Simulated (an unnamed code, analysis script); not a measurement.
# Easy axis and orbital moments of EuI, part 3 of 3

Aim: the energy of EuI against the direction of its moments, and how it hangs on mesh and method.

unnamed code; PBEsol with U = 4.2 eV on Eu f (ortho-atomic projectors), PAW set soft_1 (files made for PBE).

So far. Step 8 (Moments along [001], mesh 11×11×4): It ends ferromagnetic, with 7.03 μB on the largest site. The orbital moment of Eu no. 1 has a size of 0.0057 μB.

**10. Force theorem on 11×11×4**

Level of this step: unnamed-code DFT, anisotropy from one collinear run by second variation and the force theorem; PBEsol+U, PAW set soft_1; PAW set soft_1 (unnamed code).

The force theorem adds spin–orbit coupling to the states of one collinear run, with charge and longitudinal magnetisation frozen, and gives all directions at once.

Input file input.yaml:

```yaml
crystal:
  lattice:
    - [3.974835, 0.0, 0.0]
    - [-1.987418, 3.442308, 0.0]
    - [0.0, 0.0, 10.361731]
  atoms:
    - { symbol: Eu, position: [0.66666667, 0.33333333, 0.85941043], spin: 7.08 }
    - { symbol: Eu, position: [0.33333333, 0.66666667, 0.14058957], spin: 7.08 }
    - { symbol: I, position: [0.66666667, 0.33333333, 0.33186512] }
    - { symbol: I, position: [0.33333333, 0.66666667, 0.66813488] }
magnetization:
  spin_polarized: true
kpoints:
  mp_grid: { grid: [11, 11, 4] }
hamiltonian:
  xc: pbesol
  hubbard:
    projectors: ortho-atomic
    sites: [{ species: Eu, l: f, u_eff: 4.2 }]
  pseudopotentials: { kind: paw, paw: { folder: soft_1 }, xc_functional: pbe }
scf:
  occupations: { method: fermi_dirac, width: 0.02 }
  max_iter: 120
  convergence: { dr2_threshold: 1.0e-08 }
basis:
  ecutwfc: 420.0
output:
  eigenstates:
    nscf_kmesh: { grid: [11, 11, 4] }
    top_band: c65
    magnetocrystalline_anisotropy:
      directions:
        - [0.0, 0.0, 1.0]
        - [1.0, 0.0, 0.0]
        - [0.0, 1.0, 0.0]
        - [0.707107, 0.0, 0.707107]
checkpoint:
  read: start
```

The run is started by

```sh
$ dft run input.yaml --threads 4 --pin off --max-ram 8192MiB --backend cpu --events-out ev --progress --plain --runs-dir out
```

Numbers of over 12 decimals in the logs are rounded to 6 here.

Output:

```text
[...]
Crystal: 4 atoms, lattice volume = 141.775 Å³
Basis set: ecut = 420 eV, 2807 PW (Γ)
Bands: 50, of which v1, the nominal top of the filled ones, is band 34 counted from 1 (33 counted from 0)
Symmetry: 12 space group operations
[...]
k-points: 58 of 484
[...]
SCF iter   3: F=-32197.634554 eV  HF=-32197.634554 eV  |F-HF|=4.77e-10  |Δ(HF+E_count)|=   1.05e-9  Δρ=6.03e-7 (↑6.03e-7 ↓3.69e-7)  dr2=3.35e-9  dr2_m=1.07e-10  M=15.890 μB ∫|m|=15.958 μB  ethr=7.46e-12  ⟨swp⟩=1.1  Hψ=13436  notcnv=0
SCF 1 converged in 3 iterations: F = -32197.634554 eV  dr2 = 3.35e-9
[...]
NSCF: frozen V_eff on 58 k-points
Magnetocrystalline anisotropy: 0 of 58 k-points coupled
Magnetocrystalline anisotropy: 58 of 58 k-points coupled
SCF converged after 3 iterations
Magnetization: 15.8901 μB (41.9451 up, 26.0549 down)
Absolute magnetization: 15.9595 μB (∫|ρ↑−ρ↓|, with the PAW one-centre terms)
[...]
Per-site moments (μB) at R_I (Å): [(7.077955, 1.250804), (7.077955, 1.250804), (-0.0048165, 1.250804), (-0.0048165, 1.250804)]
Free energy (F): -32197.634554 eV
[...]
Internal energy: -32197.629469 eV  (E = F + TS)
E sigma→0 (E₀):  -32197.632011 eV
Entropy (-TS):   -0.005085 eV (-1.271 meV/atom)
Fermi energy:    9.659728 eV
[...]
--- Band table (eV; the first three rows and the last of 116) ---
  k-point 0 ↑: bands = [... 30 lower, 8.0545, 8.0545, 8.1764, 8.1764, 8.2199, 8.2274, 8.3269, 8.3269, ... 12 higher]
  k-point 1 ↑: bands = [... 30 lower, 8.0551, 8.0551, 8.1758, 8.1758, 8.2199, 8.2274, 8.3155, 8.3155, ... 12 higher]
  k-point 2 ↑: bands = [... 30 lower, 8.0557, 8.0557, 8.1753, 8.1753, 8.2200, 8.2274, 8.3057, 8.3057, ... 12 higher]
  k-point 57 ↓: bands = [... 30 lower, 13.0211, 13.8804, 14.4106, 14.5045, 14.8124, 15.3294, 15.8870, 16.0687, ... 12 higher]
Occupation matrices written to <dir>
```

It took 80 s on 4 threads of Arm Neoverse V1, shared host; peak memory 1.3 GiB.

magnetocrystalline_anisotropy.tsv:

```text
# direction_x	direction_y	direction_z	energy_mev	energy_tetrahedra_mev	beyond_first_order_mev	atom_0_mev	atom_1_mev	atom_2_mev	atom_3_mev	orbital_0_along_direction_mub	orbital_1_along_direction_mub	orbital_2_along_direction_mub	orbital_3_along_direction_mub
# format = dft-magnetocrystalline-anisotropy/3
# nscf_kmesh_grid = 11 11 4
# nscf_kmesh_shift = 0 0 0
# n_bands = 99
# occupation_method = fermi_dirac
# smearing_width_ev = 0.02
# xc_rung = gga
# a1_ang = 3.97483 2.88675e-07 0
# a2_ang = -1.98742 3.44231 0
# a3_ang = 0 0 10.3617
# atom = 0 Eu 0.666667 0.333333 0.85941
# atom = 1 Eu 0.333333 0.666667 0.14059
# atom = 2 I 0.666667 0.333333 0.331865
# atom = 3 I 0.333333 0.666667 0.668135
# kernel_functional = own
# kernel_scale = 1.03593
# goldstone_residual = 0.0218472
# bands_end_over_fermi_ev = 23.4968
# easy_direction_run = 0
# easy_direction_tetrahedra = 0
0	0	1	0	0	0.18651	0	0	0	0	-0.0299961	-0.0299961	-0.00190315	-0.00190315
1	0	0	0.396142	0.325863	0.185768	-0.00509896	-0.00509896	0.139149	0.139149	-0.0311296	-0.0311296	-0.00217343	-0.00217343
0	1	0	0.396515	0.327144	0.185756	-0.0048169	-0.0048169	0.139531	0.139531	-0.0311298	-0.0311298	-0.0021731	-0.0021731
0.707107	0	0.707107	0.215929	0.178572	0.185447	0.0100083	0.0100083	0.0720958	0.0720958	-0.0304642	-0.0304642	-0.00203248	-0.00203248
```

The spin–orbit runs not shown (2) differ from those above in the direction alone.

**11. Side runs that gave no result**

| changed | outcome |
| --- | --- |
| none (memory cap of the command) | refused or stopped by the program |

**12. Levels side by side**

Directions (Cartesian, up to a sign that does not matter): [001] = (0, 0, 1); [100] = (1, 0, 0); [120] = (0, 1, 0); 45 degrees from [001] = (0.707, 0, 0.707).

Energies by direction:

| method | basis | mesh | smearing (eV) | E [001] (meV/cell) | E [100] (meV/cell) | E [120] (meV/cell) | E 45 degrees from [001] (meV/cell) | cost of the runs that converged (core minutes) |
| --- | --- | --- | --- | --- | --- | --- | --- | --- |
| self-consistent | PAW set soft_1 | 8x8x3 | 0.02 | 0 | 0.4827 | 0.4838 | - | 58.65 |
| self-consistent | PAW set soft_1 | 11x11x4 | 0.02 | 0 | 0.2752 | 0.2749 | - | 141.3 |
| force theorem | PAW set soft_1 | 11x11x4 | 0.02 | 0 | 0.3961 | 0.3965 | 0.2159 | 5.14 |

Atoms are numbered from 1 in the order of the input (the log counts from 0); those that repeat these sizes, with either sign, are left out. Spin and orbital moments of the d and f shells:

| method | basis | mesh | direction | atom | shell spin along it (μB) | orbital moment along it (μB) |
| --- | --- | --- | --- | --- | --- | --- |
| self-consistent | PAW set soft_1 | 8x8x3 | [001] | Eu no. 1 | 6.875 | -0.0059 |
| self-consistent | PAW set soft_1 | 8x8x3 | [100] | Eu no. 1 | 6.874 | -0.0094 |
| self-consistent | PAW set soft_1 | 8x8x3 | [120] | Eu no. 1 | 6.874 | -0.0094 |
| self-consistent | PAW set soft_1 | 11x11x4 | [001] | Eu no. 1 | 6.874 | -0.0057 |
| self-consistent | PAW set soft_1 | 11x11x4 | [100] | Eu no. 1 | 6.874 | -0.0096 |
| self-consistent | PAW set soft_1 | 11x11x4 | [120] | Eu no. 1 | 6.874 | -0.0096 |

Not every level has a result for «45 degrees from [001]», so the reading below keeps to the other three directions.

**13. Outcome**

| Item | Value |
| --- | --- |
| easy direction among those tried, spin–orbit part | [001] |
| hardest less easiest direction, mesh 11x11x4 | 0.275 meV a cell of 4 atoms |
| orbital moment of Eu no. 1 along its axis, moments [001] | -0.0057 μB |

**Reading.** The easy direction among those tried is [001], by 0.275 meV a cell against the hardest one tried, on the mesh 11x11x4. All levels agree on the spin–orbit part's easy direction. E([100]) − E([001]) runs from 0.275 to 0.483 meV over the levels, while their cost spans 5.1 to 141 core minutes. On the mesh 11x11x4 the force theorem gives 0.396 meV for E([100]) − E([001]) where self-consistent runs give 0.275, at 0.036 times their cost. The size of the anisotropy is not settled between the levels. These are free energies at a smearing of 0.02 eV; extrapolated to zero smearing, E([100]) − E([001]) on the finest mesh is 0.171 meV in place of 0.275. On Eu no. 1 the orbital moment's part along the typed axis, for moments [001], is opposed to the spin, 0.083 % of it. Under a U each direction can settle in its own orbital filling, and a small difference of fillings would enter these energies unseen. Magnetic dipole terms are not in these energies. Point dipoles of the size of the site spins, for a spherical sample, add -0.28 meV for «[100]» and -0.28 meV for «[120]» against «[001]», which about cancels the spin–orbit part, so the direction is not decided. All of this holds for the ferromagnetic order, the only one run; whether the real compound orders so, or at all, is not tested, and the easy axis hangs on it. Energies are free energies at a smearing of 0.02 eV, and with partly filled levels differences shift, at times strongly, as the smearing goes to zero.

[Logs and program files are shortened in this print: banners, set-up blocks, solver, clock and traceback lines can be left out without a mark of their own.]

[Logs are printed without paths, hosts, clocks, repeated set-up lines and the standing remarks that a program may print on its own settings, such as how far it seeks lower states.]

[Hosts, paths, dates, database ids (printed as entryN), source tags and the programs' standing remarks are cut or masked in the printed files.]
